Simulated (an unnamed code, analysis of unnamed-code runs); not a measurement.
# O adatom (hollow) on monolayer Bi

Question: how strongly does the O adatom (hollow) bind to monolayer Bi, in which spin state, and does it put states into the gap? Model: a cell of 18 host atoms with 1 O put in, with vacuum above and below.

Main program and level: unnamed code; plane-wave PAW DFT, PBE; supercells relaxed in a periodic cell with vacuum, the primitive cell and the final single points with the Coulomb interaction cut along the normal.

The database entry behind the starting cell lists a temperature near 78 K, so it need not match the best structure at ambient conditions.

### 1. Set-up

The cell holds 19 atoms: 18 Bi and 1 O. Its edges and angles: a = 13.028 Å, b = 13.028 Å, c = 35.000 Å, α = 90.0°, β = 90.0°, γ = 120.0°. It derives from Bi (Bi monolayer (from R-3m)), repeated 3×3×1. Vacuum lies along c. Nearest the centre at fractional (0.778, 0.556, 0.552): O19 at 0.00 Å, Bi3 at 2.69 Å, Bi15 at 2.69 Å, Bi13 at 2.69 Å, Bi18 at 3.68 Å, Bi10 at 3.68 Å, Bi16 at 3.68 Å, Bi5 at 5.11 Å.

Coordinates:

```xyz
19
Lattice="13.0282 0.0000 0.0000 -6.5141 11.2828 0.0000 0.0000 0.0000 35.0000" Properties=species:S:1:pos:R:3
Bi   -2.1714    3.7609   18.3621
Bi    2.1714    1.2536   16.6379
Bi   -4.3427    7.5219   18.3621
Bi    0.0000    5.0146   16.6379
Bi   -6.5141   11.2828   18.3621
Bi   -2.1714    8.7755   16.6379
Bi    2.1714    3.7609   18.3621
Bi    6.5141    1.2536   16.6379
Bi    0.0000    7.5219   18.3621
Bi    4.3427    5.0146   16.6379
Bi   -2.1714   11.2828   18.3621
Bi    2.1714    8.7755   16.6379
Bi    6.5141    3.7609   18.3621
Bi   10.8569    1.2536   16.6379
Bi    4.3427    7.5219   18.3621
Bi    8.6855    5.0146   16.6379
Bi    2.1714   11.2828   18.3621
Bi    6.5141    8.7755   16.6379
O     6.5141    6.2682   19.3355
```

The cell's shortest repeat is 13.0 Å.

### 2. The perfect sheet

One layer is cut from the bulk crystal and relaxed, atoms and in-plane cell, with the Coulomb interaction cut along the normal so that the layer doesn't feel its images.

File cell/input.yaml:

```yaml
crystal:
  lattice:
    - [4.535, 0.0, 0.0]
    - [-2.2675, 3.927425, 0.0]
    - [0.0, 0.0, 25.590952]
  atoms:
    - { symbol: Bi, position: [0.0, 1.0, 0.5310843] }
    - { symbol: Bi, position: [0.6666667, 0.3333333, 0.4689157] }
  periodic: [true, true, false]
basis:
  ecutwfc: 420
  xc_grid: 2
hamiltonian:
  xc: pbe
kpoints:
  mp_grid: { grid: [8, 8, 1] }
scf:
  occupations: { method: fermi_dirac, width: 0.02 }
  max_iter: 60
relax:
  f_tol: 0.005
  max_steps: 60
  cell: {}
output:
  forces: true
checkpoint:
  write: "../cell.run"
  compress: false
  write_wavefunctions: false
  write_every: 100000
```

Started as:

```console
$ dft run input.yaml --threads 4 --pin off --max-ram 15073MiB --backend cpu --events-out ev --progress --plain --runs-dir out
```

Numbers of over 12 decimals in the logs are rounded to 6 here.

The program printed:

```text
[... repeated set-up lines and file paths are left out, and long positions are rounded to six places ...]
Warning: crystal.periodic: the lattice vector that does not repeat stood 0.000° off the slab's normal, 25.591 Å along it as the deck builds it. [...]
crystal.periodic: the lattice vector that does not repeat stood 0.000° off the slab's normal, 25.591 Å along it as the deck builds it. [...]
Engine: dft, aarch64-unknown-linux-gnu
Pseudopotentials: kind: paw
Pseudopotential: Bi, paw, valence charge 15, recommended cutoff 420 eV (normal), Bi.paw
Functional definition: PBE
  parameter kappa = 0.804
  parameter beta = 0.066725
  exchange = pbe_x(kappa = kappa, mu = beta*pi^2/3)
  correlation = pbe_c(beta = beta)
Crystal: 2 atoms, lattice volume = 480.571 Å³
Basis set: ecut = 420 eV, 9373 PW (Γ), exchange–correlation on 64×64×384 points (8 copies of the dense FFT grid, shifted against one another)
Bands: 19, of which v1, the nominal top of the filled ones, is band 15 counted from 1 (14 counted from 0)
Symmetry: 12 space group operations
Space group: P-3m1 (ITA 164), of the structure as read, at distance tolerance 7.8e-5 Å
k-points: 10 of 64
Non-local potential: Bi, projectors of the file, l = 0: 2, l = 1: 2, l = 2: 2, l = 3: 2
PAW form: soft (Blöchl's): semilocal exchange-correlation on the pseudo side does not see the compensation charge
PAW one-centre angular grid: Bi, 590 points (default); XC on 64 Gauss nodes
Initial density: superposition of atomic densities (neutral atoms: chi_scale 0, normalization atom), corrected by the library's trained network
Initial wavefunctions: pseudopotential atomic-orbital guess
Functional: x = pbe(κ = 0.804, μ = 0.219515), c = pbe(β = 0.066725)
SCF iter   1: F=—  HF=-24792.809574 eV  |F-HF|=—  |Δ(HF+E_count)|=         —  Δρ=5.00e-4  dr2=3.00e-3  ethr=1.77e-3  ⟨swp⟩=12.9  Hψ=1477  notcnv=0
preconditioner: auto → Resta (q_TF=auto, 1.718 Å⁻¹)  ε∞=1.5  [insulator: Δε(μ)=0.432 eV  Ē_g=7.581 eV  σ=0.020 eV  W_gap=1.00  n_scr=44 (ndim 8)  ℏωp=5.2 eV  f_vac=0.780  D(μ)=0.00/eV (n_scr^D=0)  ε∞_Penn≈1.5  vacuum switching on, ρ_ref=4.2e-3 e/Å³]
SCF iter   2: F=—  HF=-24792.810957 eV  |F-HF|=—  |Δ(HF+E_count)|=   1.38e-3  Δρ=2.68e-4  dr2=4.33e-4  ethr=9.99e-6  ⟨swp⟩=5.1  Hψ=630  notcnv=0
SCF iter   3: F=—  HF=-24792.812191 eV  |F-HF|=—  |Δ(HF+E_count)|=   1.23e-3  Δρ=1.11e-4  dr2=8.96e-5  ethr=1.44e-6  ⟨swp⟩=3.9  Hψ=347  notcnv=0
SCF iter   4: F=—  HF=-24792.812606 eV  |F-HF|=—  |Δ(HF+E_count)|=   4.15e-4  Δρ=1.73e-5  dr2=1.26e-6  ethr=2.99e-7  ⟨swp⟩=3.6  Hψ=325  notcnv=0
iter 5 did not close the SCF: its close was put off for the readings that it lacked (scf_convergence_deferred on its scf_iter line)
[...]
relax step   2: F+E_penalty+E_count = -24792.81026001 eV  Δ(F+E_penalty+E_count) = +2.352e-3 eV  max|allowed force component| = 8.702e-1 eV/Å  Δτ_max = 0.1145 Å  P = -1.231 N/m  Ω = 459.299 Å³  energy of the carried Pulay correction = +5.725e-4 eV  fix = [c, alpha, beta]  (6 SCF iters, dr2 threshold 2.00e-7 eV, rejected (line search))
[...]
relax step   5: F+E_penalty+E_count = -24792.88227153 eV  Δ(F+E_penalty+E_count) = -3.983e-3 eV  max|allowed force component| = 5.103e-3 eV/Å  Δτ_max = 0.0025 Å  P = -0.067 N/m  Ω = 442.552 Å³  energy of the carried Pulay correction = +1.042e-3 eV  fix = [c, alpha, beta]  reactions: c -0.000 N/m  (4 SCF iters, dr2 threshold 2.00e-7 eV, accepted)
[...]
relax step   7: F+E_penalty+E_count = -24792.88133998 eV  Δ(F+E_penalty+E_count) = +1.120e-3 eV  max|allowed force component| = 1.670e-3 eV/Å  Δτ_max = 0.0000 Å  P = +0.002 N/m  Ω = 440.689 Å³  fix = [c, alpha, beta]  reactions: c +0.000 N/m  stress off target by 1.74e-3 N/m on what of the cell is left free  SCF on the basis re-selected at this cell (its energy is not comparable with the rows above)  (6 SCF iters)
basis re-selected at this cell: Δ(F+E_penalty+E_count) = +1.120e-3 eV, ΔP = -0.001 N/m vs the last step (what re-selecting the basis moved, of the pressure what is left beyond the Pulay correction that the steps carried, after the strain that the cell walked [...]
SCF converged after 6 iterations
Free energy (F): -24792.881340 eV
Harris-Foulkes:  -24792.881340 eV  (|F-HF|=5.46e-11)
Internal energy: -24792.881340 eV  (E = F + TS)
E sigma→0 (E₀):  -24792.881340 eV
Entropy (-TS):   -0.000000 eV (-0.000 meV/atom)
Fermi energy:    -3.879997 eV
--- Per-component energies (eV) ---
  E_band       = -624.220226
  E_kinetic    = 604.088990
  E_local      = -31108.324410  (includes V_loc(G=0)·N_el)
  E_nonlocal   = 1118.361785
  E_hartree    = 14810.254428
  E_xc         = -301.060061
  E_vxc        = -286.448071  (∫ρ·V_xc dr)
  E_paw        = -21326.632270  (= ΣΔE_a)
  E_vpaw       = -572.406513  (= ΣTr[D̂ρ^β])
  E_aug_tail   = -0.000874  (compensation charges beyond the density's cutoff)
  E_ewald      = 11410.431071
  E_smearing   = -0.000000  (= −TS)
  E_closure    = 0.000000  (closes the sum)
  Σ components = -24792.881340   (vs F -24792.881340, Δ=0.00e0)
--- Forces (eV/Å), atoms counted from 1 ---
  atom   1  Bi     0.00000000     0.00000000     0.00166976
  atom   2  Bi     0.00000000    -0.00000000    -0.00166976
  max |Σ_I F_I| component: 2.17e-19 eV/Å
--- 2D stress c σ (N/m, compression-positive) ---
        0.001743      -0.000000       0.000000
       -0.000000       0.001743       0.000000
        0.000000       0.000000       0.000000
  P = ½ c Tr σ = 0.0017 N/m
--- Relaxed structure (6 steps of the walk, 5 accepted, 1 SCFs on fresh bases) ---
  F+E_penalty+E_count = -24792.88133998 eV   max|allowed force component| = 1.670e-3 eV/Å   (the final SCF, on the basis selected at the relaxed cell)
  cell:  # Å, volume = 440.6891 Å³
    - [4.342747, 0.0, 0]
    - [-2.171373, 3.760929, 0]
    - [0, 0, 26.981907]
  atoms:
    - { symbol: Bi, position: [0, 1.0, 0.506177] }
    - { symbol: Bi, position: [0.666667, 0.333333, 0.442272] }
```

Run time: 10 s. Hardware: 4 threads of Arm Neoverse V1, shared host; peak memory 0.71 GiB; 39 s of CPU time.

The in-plane vectors went from 4.535 and 4.535 Å, as in the bulk, to 4.343 and 4.343 Å; the layer is 1.72 Å thick between its outer atoms.

### 3. Does the sheet stay flat and symmetric?

The defect-free supercell is relaxed from atoms displaced by 0.08 Å at random. A buckling or a charge-density wave of the sheet itself would otherwise be counted to the defect.

File pristine.relax/input.yaml:

```yaml
crystal:
  lattice:
    - [13.0282398651, 0.0, 0.0]
    - [-6.5141199326, 11.2827866898, 0.0]
    - [0.0, 0.0, 14.0]
  atoms:
    - { symbol: Bi, position: [0.0, 0.3333333333, 0.5615810392] }
    - { symbol: Bi, position: [0.2222222222, 0.1111111111, 0.4384189608] }
    - { symbol: Bi, position: [0.0, 0.6666666667, 0.5615810392] }
    - { symbol: Bi, position: [0.2222222222, 0.4444444444, 0.4384189608] }
[... 8 atom lines left out ...]
    - { symbol: Bi, position: [0.6666666667, 0.3333333333, 0.5615810392] }
    - { symbol: Bi, position: [0.8888888889, 0.1111111111, 0.4384189608] }
    - { symbol: Bi, position: [0.6666666667, 0.6666666667, 0.5615810392] }
    - { symbol: Bi, position: [0.8888888889, 0.4444444444, 0.4384189608] }
    - { symbol: Bi, position: [0.6666666667, 1.0, 0.5615810392] }
    - { symbol: Bi, position: [0.8888888889, 0.7777777778, 0.4384189608] }
basis:
  ecutwfc: 420
  xc_grid: 2
hamiltonian:
  xc: pbe
kpoints:
  mp_grid: { grid: [2, 2, 1] }
scf:
  occupations: { method: fermi_dirac, width: 0.01 }
  max_iter: 60
output:
  forces: true
relax:
  f_tol: 0.015
  max_steps: 100
  random_displacement: { amplitude: 0.08, seed: 500 }
```

The program printed:

```text
[...]
Crystal: 18 atoms, lattice volume = 2057.928 Å³
Basis set: ecut = 420 eV, 40187 PW (Γ), exchange–correlation on 180×180×192 points (8 copies of the dense FFT grid, shifted against one another)
Bands: 162, of which v1, the nominal top of the filled ones, is band 135 counted from 1 (134 counted from 0)
Symmetry: 1 space group operations
k-points: 4
[...]
SCF iter   1: F=—  HF=-223135.391431 eV  |F-HF|=—  |Δ(HF+E_count)|=         —  Δρ=7.46e-4  dr2=1.59e-2  ethr=1.77e-3  ⟨swp⟩=7.0  Hψ=2600  notcnv=0
[...]
SCF iter   7: F=-223135.431978 eV  HF=-223135.431976 eV  |F-HF|=1.89e-6  |Δ(HF+E_count)|=   2.36e-6  Δρ=5.52e-6  dr2=1.16e-6  ethr=2.08e-9  ⟨swp⟩=3.0  Hψ=2065  notcnv=0
SCF 1 converged in 7 iterations: F = -223135.431978 eV  dr2 = 1.16e-6
[...]
atom  16  Bi    -0.00575422    -0.00014368    -0.00893863
  atom  17  Bi     0.00286882     0.00012217     0.00457947
  atom  18  Bi     0.00163604    -0.00454674     0.00232777
  max |Σ_I F_I| component: 4.85e-5 eV/Å
--- Relaxed structure (4 steps of the walk, 4 accepted, 0 SCFs on fresh bases) ---
  F+E_penalty+E_count = -223135.77118131 eV   max|allowed force component| = 1.469e-2 eV/Å
  atoms:
    - { symbol: Bi, position: [0.000546, 0.334251, 0.563153] }
    - { symbol: Bi, position: [0.222909, 0.111676, 0.441131] }
    - { symbol: Bi, position: [-1.5913786286347875e-5, 0.667570, 0.561073] }
    - { symbol: Bi, position: [0.223044, 0.445286, 0.440418] }
    - { symbol: Bi, position: [-0.000573, 0.999663, 0.562603] }
    - { symbol: Bi, position: [0.223681, 0.779098, 0.439927] }
    - { symbol: Bi, position: [0.334108, 0.334316, 0.563614] }
    - { symbol: Bi, position: [0.555578, 0.111474, 0.441151] }
[...]
- { symbol: Bi, position: [0.667631, 0.667260, 0.560518] }
    - { symbol: Bi, position: [0.889251, 0.444352, 0.439311] }
    - { symbol: Bi, position: [0.666869, 0.999778, 0.563165] }
    - { symbol: Bi, position: [0.889848, 0.779234, 0.437487] }
[key lines of the parts left out:]
SCF converged after 4 iterations
Free energy (F): -223135.771181 eV
Fermi energy:    0.352477 eV
```

It took 74 s on 4 threads; peak memory 5.6 GiB.

A first try of the k-points missed the dense mesh's energy by 168 meV an atom, so the mesh was refined. At a 2×2×1 Γ-centred mesh the symmetric supercell lies within 9 meV an atom of the primitive cell's dense mesh.

It returns to the energy of the symmetric cell, so the symmetric sheet is kept as the host.

### 4. Band edges against the vacuum level

With the interaction cut along the normal, the potential far from the sheet is the zero of energy, so band edges and defect states of different cells share one scale, as long as a cell has no dipole along the normal.

File host/input.yaml:

```yaml
crystal:
  lattice:
    - [4.3427466217, 0.0, 0.0]
    - [-2.1713733109, 3.7609288966, 0.0]
    - [0.0, 0.0, 35.0]
  atoms:
    - { symbol: Bi, position: [0.0, 1.0, 0.5246324157] }
    - { symbol: Bi, position: [0.6666666667, 0.3333333333, 0.4753675843] }
  periodic: [true, true, false]
basis:
  ecutwfc: 420
  xc_grid: 2
hamiltonian:
  xc: pbe
kpoints:
  mp_grid: { grid: [6, 6, 1] }
  band_path: { path: [VBM, CBM], npoints: 1 }
scf:
  occupations: { method: fixed }
  max_iter: 60
output:
  forces: true
  eigenvalues: true
  write_potential: true
  volumetric_format: npy
```

The program printed:

```text
[...]
Crystal: 2 atoms, lattice volume = 571.647 Å³
Basis set: ecut = 420 eV, 11259 PW (Γ), exchange–correlation on 60×60×480 points (8 copies of the dense FFT grid, shifted against one another)
Bands: 19, of which v1, the nominal top of the filled ones, is band 15 counted from 1 (14 counted from 0)
Symmetry: 12 space group operations
[...]
k-points: 7 of 36
[...]
SCF iter   1: F=—  HF=-24792.860075 eV  |F-HF|=—  |Δ(HF+E_count)|=         —  Δρ=4.43e-4  dr2=1.50e-3  ethr=1.77e-3  ⟨swp⟩=7.7  Hψ=710  notcnv=0  defer=11
[...]
SCF iter   6: F=-24792.863442 eV  HF=-24792.863442 eV  |F-HF|=2.26e-8  |Δ(HF+E_count)|=   1.45e-7  Δρ=8.14e-7  dr2=4.51e-9  ethr=3.33e-10  ⟨swp⟩=31.3  Hψ=1831  notcnv=0
SCF 1 converged in 6 iterations: F = -24792.863442 eV  dr2 = 4.51e-9
[...]
NSCF: frozen V_eff on 7 k-points
[...]
SCF converged after 6 iterations
Free energy (F): -24792.863442 eV
[...]
Internal energy: -24792.863442 eV  (E = F + TS)
E sigma→0 (E₀):  -24792.863442 eV
Fermi energy:    -4.159629 eV
[...]
--- Forces (eV/Å), atoms counted from 1 ---
  atom   1  Bi     0.00000000    -0.00000000    -0.01227880
  atom   2  Bi    -0.00000000     0.00000000     0.01227880
  max |Σ_I F_I| component: 4.63e-18 eV/Å
--- Band table (eV; the first three rows and the last of 7) ---
[...]
[... further k-points left out ...]
```

The job ended after 4.1 s (4 threads; peak memory 0.74 GiB).

The band edges were searched for over the zone, on the density of this mesh. The valence top lies 4.16 eV and the conduction bottom 3.59 eV below the vacuum level: a gap of 0.57 eV.

[end of part 1 of 3]

[Logs are printed without paths, hosts, clocks, repeated set-up lines and the standing remarks that a program may print on its own settings, such as how far it seeks lower states.]

[Hosts, paths, dates, database ids (printed as entryN), source tags and the programs' standing remarks are cut or masked in the printed files.]

[Maps of the electrostatic potential energy from the unnamed code leave out the sawtooth potential of an applied field or a dipole correction, so their vacuum need not be flat.]
